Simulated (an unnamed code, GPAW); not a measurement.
# Nb2SiO2 (model structure): what the settings do to the optical spectrum

Aim: to see which settings the spectrum of Nb2SiO2 (model structure) depends on. The structure is a model built here, which may or may not match a known phase. It was built so: All C replaced by Si and S replaced by O in the P-3m1 structure of Nb2CS2. The cell is first relaxed with the unnamed code.

Main program and level: GPAW 26.7.0; DFT, LDA, plane-wave PAW (GPAW data sets), scalar-relativistic, RPA, optical limit.

### Step 1. Set-up

It takes space group P-3m1 (No. 164, trigonal). Conventional cell: a = 3.063 Å, b = 3.063 Å, c = 8.008 Å, α = 90.00°, β = 90.00°, γ = 120.00°. Nb has 3 Si at 2.10 Å and 3 O at 2.34 Å nearest. Nearest to Si lie 6 Nb at 2.10 Å. Nearest to O lie 3 Nb at 2.34 Å. All C replaced by Si and S replaced by O in the P-3m1 structure of Nb2CS2. Farther neighbours and most contacts between anions are not listed.

### Step 2. Relaxation

The structure was built or cut out here, so it is relaxed before any spectrum is computed.

This step: DFT, LDA, plane-wave PAW, default files, scalar-relativistic, relaxation (unnamed code).

The input, input.yaml:

```yaml
crystal:
  lattice:
    - [3.06295717, 0.0, 0.0]
    - [-1.53147858, 2.65259872, 0.0]
    - [0.0, 0.0, 8.00828844]
  atoms:
    - { symbol: Nb, position: [0.66666667, 0.33333333, 0.859] }
    - { symbol: Nb, position: [0.33333333, 0.66666667, 0.141] }
    - { symbol: Si, position: [0.0, 0.0, 0.0] }
    - { symbol: O, position: [0.66666667, 0.33333333, 0.333] }
    - { symbol: O, position: [0.33333333, 0.66666667, 0.667] }
kpoints:
  mp_grid: { grid: [8, 8, 3] }
scf:
  occupations: { method: fermi_dirac, width: 0.05 }
hamiltonian:
  xc: lda
output:
  forces: true
  stress: true
relax:
  f_tol: 0.02
  max_steps: 50
  cell: {}
```

On the command line:

```console
dft run input.yaml --threads 1 --pin off --max-ram 4096MiB --backend cpu --events-out ev --progress --plain --runs-dir out
```

Numbers of over 12 decimals in the logs are rounded to 6 here.

The log of the run:

```text
Engine: dft, aarch64-unknown-linux-gnu
Pseudopotentials: kind: paw
Pseudopotential: Nb, paw, valence charge 13, recommended cutoff 420 eV (normal), Nb.paw
Pseudopotential: Si, paw, valence charge 4, recommended cutoff 420 eV (normal), Si.paw
Pseudopotential: O, paw, valence charge 6, recommended cutoff 420 eV (normal), O.paw
Functional definition: SPW92
  exchange = slater_x
  correlation = pw_c
[...]
cell:  # Å, volume = 67.1236 Å³
    - [2.973916, -2.802832789360674e-9, 0]
    - [-1.486958, 2.575487, 0]
    - [0, 0, 8.763699]
  atoms:
    - { symbol: Nb, position: [0.666667, 0.333333, 0.757178] }
    - { symbol: Nb, position: [0.333333, 0.666667, 0.242822] }
    - { symbol: Si, position: [0, 0, 1.0505876407328203e-18] }
    - { symbol: O, position: [0.666667, 0.333333, 0.365725] }
    - { symbol: O, position: [0.333333, 0.666667, 0.634275] }
[key lines of the parts left out:]
SCF converged after 4 iterations
Free energy (F): -10606.424648 eV
Fermi energy:    13.447998 eV
P = ⅓ Tr σ = 0.0062 GPa (0.062 kbar)
```

Wall time 40 s (1 thread of Arm Neoverse V2, shared host); peak memory 0.34 GiB.

Step by step:

```csv
step,energy less that of the first step (eV),largest force component (eV/Å),pressure (GPa),volume (Å³)
1,0.0000,18.6847,60.32,65.07
2,-6.5448,8.8241,23.81,68.14
3,-9.1430,2.7527,13.81,72.44
4,-9.5734,0.8681,4.78,78.22
5,-9.7340,0.5051,2.31,76.69
6,-9.9756,0.5000,2.22,72.56
7,-10.2562,0.9789,4.58,68.44
8,-10.4822,0.6209,-1.00,67.00
9,-10.5553,0.4452,-3.88,66.84
10,-10.6440,0.2641,-3.46,67.24
11,-10.6705,0.0522,0.88,66.23
12,-10.6658,0.2428,-1.35,67.07
13,-10.6722,0.0088,0.21,66.49
14,-10.6722,0.0025,0.00,66.52
15*,-10.6915,0.0025,0.33,66.52
16,-10.6926,0.0128,-0.04,67.02
17,-10.6925,0.0021,-0.01,67.08
18*,-10.6945,0.0024,0.00,67.08
19,-10.6944,0.0006,0.01,67.12
20*,-10.6946,0.0006,0.01,67.12
```

Relaxation steps marked * repeat the geometry before them on a plane-wave basis chosen anew for their cell, so energy and pressure can jump there. Relaxation step 12 was tried and not accepted.

Forces are held to the 12 operations that the run works with; a distortion that breaks them can't arise in this run.

```csv
"conventional cell, symmetrised",before,after,change
a (Å),3.063,2.974,-2.9 %
b (Å),3.063,2.974,-2.9 %
c (Å),8.008,8.764,+9.4 %
volume (Å³/atom),13.01,13.42,+3.2 %
```

The atoms that moved most (Å, as changes of fractional coordinates times the final cell):

```csv
atom,dx,dy,dz,length
Nb2,0.000,0.000,0.892,0.892
Nb1,0.000,0.000,-0.892,0.892
O4,0.000,0.000,0.287,0.287
O5,0.000,0.000,-0.287,0.287
```

The relaxed structure:

```
Nb Si O
1.0
     2.97392    0.00000    0.00000
    -1.48696    2.57549    0.00000
     0.00000    0.00000    8.76370
Nb Si O
2 1 2
Cartesian
  1.4870 0.8585 6.6357
  0.0000 1.7170 2.1280
  0.0000 0.0000 0.0000
  1.4870 0.8585 3.2051
  0.0000 1.7170 5.5586
```

The relaxation ends with a largest force component of 6.1e-4 eV/Å and a pressure of 0.01 GPa.

### Step 3. Ground state

First the ground state: is it a metal or has it a gap?

This step: DFT, LDA, plane-wave PAW (GPAW data sets), scalar-relativistic, ground state (GPAW 26.7.0).

The input, gs.py:

```python
from ase import Atoms
from ase.dft.bandgap import bandgap
from gpaw import GPAW, PW, FermiDirac

atoms = Atoms(['Nb', 'Nb', 'Si', 'O', 'O'],
              cell=[[2.97391627, 0.00000000, 0.00000000],
                    [-1.48695813, 2.57548704, 0.00000000],
                    [0.00000000, 0.00000000, 8.76369906]],
              scaled_positions=[[0.66666667, 0.33333333, 0.75717817],
                                [0.33333333, 0.66666667, 0.24282183],
                                [0.00000000, 0.00000000, 0.00000000],
                                [0.66666667, 0.33333333, 0.36572486],
                                [0.33333333, 0.66666667, 0.63427514]],
              pbc=[True, True, True])
atoms.calc = GPAW(mode=PW(400), xc='LDA', kpts={'size': (9, 9, 3), 'gamma': True},
                  occupations=FermiDirac(0.05), maxiter=150, txt='gs.txt')
print('energy (eV)', atoms.get_potential_energy())
print('Fermi level (eV)', atoms.calc.get_fermi_level())
print('valence electrons', atoms.calc.get_number_of_electrons())
print('gap (eV)', bandgap(atoms.calc, output=None)[0])
print('direct gap (eV)', bandgap(atoms.calc, direct=True, output=None)[0])
atoms.calc.write('gs.gpw')
```

On the command line:

```console
OMP_NUM_THREADS=1 python gs.py
```

The log of the run:

```text
__  _  _
 | _ |_)|_||  |
 |__||  | ||/\| - 26.7.0

Versions:
  Python: 3.12.14
  ASE:    3.29.0
  Numpy:  2.5.5
  Scipy:  1.18.1
  Libxc:  7.0.0

Input parameters:
  mode=PW(ecut=400.0),
  kpts=MonkhorstPack(size=(9, 9, 3), gamma=True),
  maxiter=150,
  occupations=Occupations(name='fermi-dirac', width=0.05, fixmagmom=False),
  xc=XC(name='LDA')

Diagonalizing LCAO Hamiltonian
Converting LCAO to pw mode

           Nb
[...]
|          0 |       -46.060 |     2.000 |
|        ... |               |           |
|         11 |         2.317 |     2.000 |
|         12 |         3.110 |     2.000 |
[...]
|         26 |        12.791 |     0.000 |
|        ... |               |           |
|         29 |        16.020 |     0.000 |

No gap
No difference between direct/indirect transitions

--- standard output ---
energy (eV) -44.306412
Fermi level (eV) 9.387925
valence electrons 42.0
gap (eV) 0.0
direct gap (eV) 0.0
[key lines of the parts left out:]
Converged in 10 steps
Free energy:     -44.319106
dipole moment: (-3.243484, -5.617880, -19.116154)  # |e|*Ang
```

Numbers from this step:

- energy: -44.31 eV
- Fermi energy: 9.388 eV
- electrons: 42

There are states at the Fermi level within the smearing, so the occupations stay smeared and the carriers get a Drude term.

### Step 4. Bands for the response

The response needs many more empty bands than the density does.

This step: DFT, LDA, plane-wave PAW (GPAW data sets), scalar-relativistic, bands at fixed density (GPAW 26.7.0).

The input, nscf.py:

```python
from ase.dft.bandgap import bandgap
from gpaw import GPAW, FermiDirac

calc = GPAW('gs.gpw').fixed_density(kpts={'size': (12, 12, 6), 'gamma': True}, nbands=56, convergence={'bands': 50},
                                    occupations=FermiDirac(0.05), txt='nscf.txt')
print('gap (eV)', bandgap(calc, output=None)[0])
print('direct gap (eV)', bandgap(calc, direct=True, output=None)[0])
calc.write('full.gpw', mode='all')
```

On the command line:

```console
OMP_NUM_THREADS=1 python nscf.py
```

The log of the run:

```text
Diagonalizing LCAO Hamiltonian
Converting LCAO to pw mode
convergence criteria:
- Maximum integral of absolute [eigenst]ate change: 4e-08 eV^2 / valence electron
maximum number of iterations: 150

SCF iterations
|iter     |      energy | eigst |  dens |
|iter:   1||             | +2.77 |       |
|iter:   2||             | +1.66 |       |
|iter:   3||             | +0.45 |       |
[...]
|iter:  11||             | -6.56 |       |
|iter:  12||             | -7.29 |       |
|iter:  13||             | -7.78c|       |
SCF steps: 13
  __  _  _
 | _ |_)|_||  |
 |__||  | ||/\| - 26.7.0

Versions:
  Python: 3.12.14
  ASE:    3.29.0
  Numpy:  2.5.5
  Scipy:  1.18.1
  Libxc:  7.0.0

Input parameters:
  mode=PW(ecut=400.0),
  convergence={'bands': 50},
  gpts=array([14, 14, 42]),
  kpts=MonkhorstPack(size=(12, 12, 6), gamma=True),
  maxiter=150,
  nbands=56,
  occupations=Occupations(name='fermi-dirac', width=0.05, fixmagmom=False),
  parallel={},
  xc=XC(name='LDA')

--- standard output ---
gap (eV) 0.0
direct gap (eV) 0.0
```

### Step 5. Dielectric function, RPA

Local fields let the induced charge screen the field inside the cell, which as a rule lowers ε, most along directions where the density is uneven.

This step: DFT, LDA, plane-wave PAW (GPAW data sets), scalar-relativistic, RPA, optical limit (GPAW 26.7.0).

The input, df.py:

```python
from gpaw.response.df import DielectricFunction

df = DielectricFunction('full.gpw', frequencies={'type': 'nonlinear', 'domega0': 0.03, 'omega2': 8},
                        ecut=30,
                        eta=0.1,
                        nbands=50,
                        rate=0.2,
                        txt='df.txt')
for direction in ['x', 'z']:
    df.get_dielectric_function(xc='RPA', direction=direction, filename=f'df_{direction}.csv')
```

On the command line:

```console
OMP_NUM_THREADS=1 python df.py
```

The log of the run:

```text
Using integrator: PointIntegrator
NonLinearFrequencyDescriptor(from 0.000 to 81.130 eV, 521 points)
Nonperiodic BCs:  [False False False]
Using integrator: PointIntegrator
NonLinearFrequencyDescriptor(from 0.000 to 81.130 eV, 521 points)
Nonperiodic BCs:  [False False False]
Using integrator: PointIntegrator

Calculating chi0 body with:
    Ground state adapter containing:
    Number of spins: 1
    Number of kpoints: 864
    Number of irreducible kpoints: 242
    Number of completely occupied states: 18
    Number of partially occupied states: 23

[...]
Integral kind: spectral function wings

Calculating drude chi0 with:
    Number of frequency points:521
    Plasma frequency decay rate: 0.2 eV

    Ground state adapter containing:
    Number of spins: 1
    Number of kpoints: 864
    Number of irreducible kpoints: 242
    Number of completely occupied states: 18
    Number of partially occupied states: 23

Symmetries of q_c:
    Direct symmetries (Uq -> q): 4
    Indirect symmetries (TUq -> q): 0
In total 4 allowed symmetries.

242 groups of equivalent kpoints. 71.990741% reduction.

Integral kind: intraband
Plasma frequency:
[[3.85+0.j   0.  -0.08j 0.  +0.j  ]
 [0.  -0.08j 3.85-0.j   0.  -0.j  ]
 [0.  +0.j   0.  -0.j   1.3 +0.j  ]]
```

The Im ε has structure finer than the step of the table below, so its rows give means over 0.5 eV, whole bins alone (the curve runs from 0.619 to 19.9 eV). Peaks (eV: height): E ∥ x 1.91: 26.7; E ∥ z 9.68: 9.41, 11.33: 6.97.

Sum at mesh points, not converged in k. Table of Im ε by photon energy; means over each step:

```csv
photon energy (eV),E ∥ x,E ∥ z
1.0,38.8,8.19
1.5,23.4,3.63
2.0,23.9,1.54
2.5,16.2,0.878
3.0,9.66,1.09
3.5,10.2,1.69
4.0,9.46,2.09
4.5,8.74,2.15
5.0,8.71,2.18
5.5,6.70,2.23
6.0,6.38,3.33
6.5,6.66,3.42
7.0,7.16,3.12
7.5,6.17,3.30
8.0,4.73,4.05
8.5,4.75,5.36
9.0,4.90,7.04
9.5,3.79,8.92
10.0,2.75,8.50
10.5,2.73,6.58
11.0,2.41,6.15
11.5,1.61,6.00
12.0,1.48,4.25
12.5,1.28,3.93
13.0,1.28,3.22
13.5,1.18,2.89
14.0,1.08,2.04
14.5,0.809,1.46
15.0,0.713,1.20
15.5,0.698,1.08
16.0,0.733,1.02
16.5,0.726,0.832
17.0,0.870,0.689
17.5,0.808,0.475
18.0,0.723,0.391
18.5,0.679,0.339
19.0,0.780,0.300
19.5,0.927,0.274
```

### Step 6. Fewer bands

Transitions reach only as high as the empty bands summed, and the bands left out also lower the static response.

df.py, as its differences from that of step 5:

```diff
@@ -5,6 +5,6 @@
                         eta=0.1,
-                        nbands=50,
+                        nbands=30,
                         rate=0.2,
                         txt='df.txt')
-for direction in ['x', 'z']:
+for direction in ['x']:
     df.get_dielectric_function(xc='RPA', direction=direction, filename=f'df_{direction}.csv')
```

On the command line:

```console
OMP_NUM_THREADS=1 python df.py
```

The log of the run:

```text
Using integrator: PointIntegrator
NonLinearFrequencyDescriptor(from 0.000 to 63.696 eV, 495 points)
Nonperiodic BCs:  [False False False]
Using integrator: PointIntegrator
NonLinearFrequencyDescriptor(from 0.000 to 63.696 eV, 495 points)
Nonperiodic BCs:  [False False False]
Using integrator: PointIntegrator

Calculating chi0 body with:
    Ground state adapter containing:
    Number of spins: 1
    Number of kpoints: 864
    Number of irreducible kpoints: 242
    Number of completely occupied states: 18
    Number of partially occupied states: 23

[...]
Integral kind: spectral function wings

Calculating drude chi0 with:
    Number of frequency points:495
    Plasma frequency decay rate: 0.2 eV

    Ground state adapter containing:
    Number of spins: 1
    Number of kpoints: 864
    Number of irreducible kpoints: 242
    Number of completely occupied states: 18
    Number of partially occupied states: 23

Symmetries of q_c:
    Direct symmetries (Uq -> q): 4
    Indirect symmetries (TUq -> q): 0
In total 4 allowed symmetries.

242 groups of equivalent kpoints. 71.990741% reduction.

Integral kind: intraband
Plasma frequency:
[[3.85+0.j   0.  -0.08j 0.  +0.j  ]
 [0.  -0.08j 3.85-0.j   0.  -0.j  ]
 [0.  +0.j   0.  -0.j   1.3 +0.j  ]]
```

The runs together. Im ε against photon energy; read off at these points:

```csv
photon energy (eV),base run,fewer bands
1.0,39.6,39.6
2.0,24.9,25.0
3.0,9.48,9.48
3.3,11.6,11.6
4.0,9.77,9.77
5.0,8.93,8.94
6.0,6.38,6.37
7.0,7.35,7.17
8.0,4.72,3.96
9.0,5.20,4.89
10.0,2.53,-
11.0,2.53,-
12.0,1.48,-
13.0,1.27,-
14.0,1.08,-
15.0,0.702,-
16.0,0.744,-
17.0,0.898,-
18.0,0.725,-
19.0,0.754,-
```

The Im ε (base run) has a distinct peak at 1.91 eV. 

### Step 7. Carrier damping, 0.01 eV

The carriers' scattering rate is a typed number in the Drude term.

df.py, as its differences from that of step 6:

```diff
@@ -5,4 +5,4 @@
                         eta=0.1,
-                        nbands=30,
-                        rate=0.2,
+                        nbands=50,
+                        rate=0.01,
                         txt='df.txt')
```

On the command line:

```console
OMP_NUM_THREADS=1 python df.py
```

The log of the run:

```text
Using integrator: PointIntegrator
NonLinearFrequencyDescriptor(from 0.000 to 81.130 eV, 521 points)
Nonperiodic BCs:  [False False False]
Using integrator: PointIntegrator
NonLinearFrequencyDescriptor(from 0.000 to 81.130 eV, 521 points)
Nonperiodic BCs:  [False False False]
Using integrator: PointIntegrator

Calculating chi0 body with:
    Ground state adapter containing:
    Number of spins: 1
    Number of kpoints: 864
    Number of irreducible kpoints: 242
    Number of completely occupied states: 18
    Number of partially occupied states: 23

[...]
Integral kind: spectral function wings

Calculating drude chi0 with:
    Number of frequency points:521
    Plasma frequency decay rate: 0.01 eV

    Ground state adapter containing:
    Number of spins: 1
    Number of kpoints: 864
    Number of irreducible kpoints: 242
    Number of completely occupied states: 18
    Number of partially occupied states: 23

Symmetries of q_c:
    Direct symmetries (Uq -> q): 4
    Indirect symmetries (TUq -> q): 0
In total 4 allowed symmetries.

242 groups of equivalent kpoints. 71.990741% reduction.

Integral kind: intraband
Plasma frequency:
[[3.85+0.j   0.  -0.08j 0.  +0.j  ]
 [0.  -0.08j 3.85-0.j   0.  -0.j  ]
 [0.  +0.j   0.  -0.j   1.3 +0.j  ]]
```

The Im ε has structure finer than the step of the table below, so its rows give means over 0.5 eV, whole bins alone (the curve runs from 0.619 to 19.9 eV). Peaks (eV: height): base run 1.91: 26.7; carrier damping, 0.01 eV 0.72: 41.8, 1.91: 25.9.

The runs together. Table of Im ε by photon energy; means over each step:

```csv
photon energy (eV),base run,"carrier damping, 0.01 eV"
1.0,38.8,33.0
1.5,23.4,21.7
2.0,23.9,23.2
2.5,16.2,15.8
3.0,9.66,9.45
3.5,10.2,10.1
4.0,9.46,9.37
4.5,8.74,8.67
5.0,8.71,8.66
5.5,6.70,6.67
6.0,6.38,6.35
6.5,6.66,6.64
7.0,7.16,7.14
7.5,6.17,6.15
8.0,4.73,4.72
8.5,4.75,4.74
9.0,4.90,4.89
9.5,3.79,3.78
10.0,2.75,2.74
10.5,2.73,2.73
11.0,2.41,2.41
11.5,1.61,1.61
12.0,1.48,1.47
12.5,1.28,1.28
13.0,1.28,1.27
13.5,1.18,1.18
14.0,1.08,1.08
14.5,0.809,0.807
15.0,0.713,0.712
15.5,0.698,0.697
16.0,0.733,0.731
16.5,0.726,0.725
17.0,0.870,0.869
17.5,0.808,0.807
18.0,0.723,0.722
18.5,0.679,0.678
19.0,0.780,0.779
19.5,0.927,0.926
```

### Step 8. ALDA kernel

The adiabatic LDA kernel adds short-range exchange and correlation to the response; in crystals it binds no excitons.

This step: DFT, LDA, plane-wave PAW (GPAW data sets), scalar-relativistic, linear-response TDDFT with the ALDA kernel, optical limit (GPAW 26.7.0).

The input, df.py:

```python
from gpaw.response.df import DielectricFunction

df = DielectricFunction('full.gpw', frequencies={'type': 'nonlinear', 'domega0': 0.03, 'omega2': 8},
                        ecut=30,
                        eta=0.1,
                        nbands=50,
                        rate=0.2,
                        txt='df.txt')
for direction in ['x']:
    df.get_dielectric_function(xc='ALDA', direction=direction, filename=f'df_{direction}.csv')
```

On the command line:

```console
OMP_NUM_THREADS=1 python df.py
```

The log of the run:

```text
Using integrator: PointIntegrator
NonLinearFrequencyDescriptor(from 0.000 to 81.130 eV, 521 points)
Nonperiodic BCs:  [False False False]
Using integrator: PointIntegrator
NonLinearFrequencyDescriptor(from 0.000 to 81.130 eV, 521 points)
Nonperiodic BCs:  [False False False]
Using integrator: PointIntegrator

Calculating chi0 body with:
    Ground state adapter containing:
    Number of spins: 1
    Number of kpoints: 864
    Number of irreducible kpoints: 242
    Number of completely occupied states: 18
    Number of partially occupied states: 23

[...]
Integral kind: spectral function wings

Calculating drude chi0 with:
    Number of frequency points:521
    Plasma frequency decay rate: 0.2 eV

    Ground state adapter containing:
    Number of spins: 1
    Number of kpoints: 864
    Number of irreducible kpoints: 242
    Number of completely occupied states: 18
    Number of partially occupied states: 23

Symmetries of q_c:
    Direct symmetries (Uq -> q): 4
    Indirect symmetries (TUq -> q): 0
In total 4 allowed symmetries.

242 groups of equivalent kpoints. 71.990741% reduction.

Integral kind: intraband
Plasma frequency:
[[3.85+0.j   0.  -0.08j 0.  +0.j  ]
 [0.  -0.08j 3.85-0.j   0.  -0.j  ]
 [0.  +0.j   0.  -0.j   1.3 +0.j  ]]
```

The Im ε has structure finer than the step of the table below, so its rows give means over 0.5 eV, whole bins alone (the curve runs from 0.619 to 19.9 eV). Peaks (eV: height): base run 1.91: 26.7; ALDA kernel 1.91: 26.8.

The runs together. Table of Im ε by photon energy; means over each step:

```csv
photon energy (eV),base run,ALDA kernel
1.0,38.8,38.8
1.5,23.4,23.5
2.0,23.9,24.0
2.5,16.2,16.2
3.0,9.66,9.69
3.5,10.2,10.2
4.0,9.46,9.47
4.5,8.74,8.75
5.0,8.71,8.76
5.5,6.70,6.73
6.0,6.38,6.41
6.5,6.66,6.69
7.0,7.16,7.28
7.5,6.17,6.18
8.0,4.73,4.76
8.5,4.75,4.82
9.0,4.90,4.96
9.5,3.79,3.81
10.0,2.75,2.78
10.5,2.73,2.76
11.0,2.41,2.44
11.5,1.61,1.63
12.0,1.48,1.51
12.5,1.28,1.31
13.0,1.28,1.31
13.5,1.18,1.21
14.0,1.08,1.10
14.5,0.809,0.819
15.0,0.713,0.731
15.5,0.698,0.717
16.0,0.733,0.764
16.5,0.726,0.753
17.0,0.870,0.904
17.5,0.808,0.822
18.0,0.723,0.736
18.5,0.679,0.694
19.0,0.780,0.804
19.5,0.927,0.942
```

### Step 9. What came out

The carriers' damping of 0.2 eV is typed, not computed; it shapes the response at the lowest energies. The run has no spin polarisation; magnetic order or correlation, untested here, could change the spectrum. In this version of GPAW the matrix elements of the optical limit are incomplete, which can lower ε − 1 by up to a tenth where first-row anions or d states rule, and shift it by more in d metals. GPAW's carrier term has the form −ωp²/(ω + i·rate)², which damps like twice the rate and fails at low energy, so the curves leave the lowest energies out. In the base run the sum runs over mesh points 0.20 Å⁻¹ apart with no interpolation, so peaks are partly noise of the mesh, and the Drude plasma energy, a sum over the Fermi surface, isn't converged.

[Machine, clock and banner lines and Python warnings are left out of the logs.]

[Logs are printed without paths, hosts, clocks, repeated set-up lines and the standing remarks that a program may print on its own settings, such as how far it seeks lower states.]

[Hosts, paths, dates, database ids (printed as entryN), source tags and the programs' standing remarks are cut or masked in the printed files.]
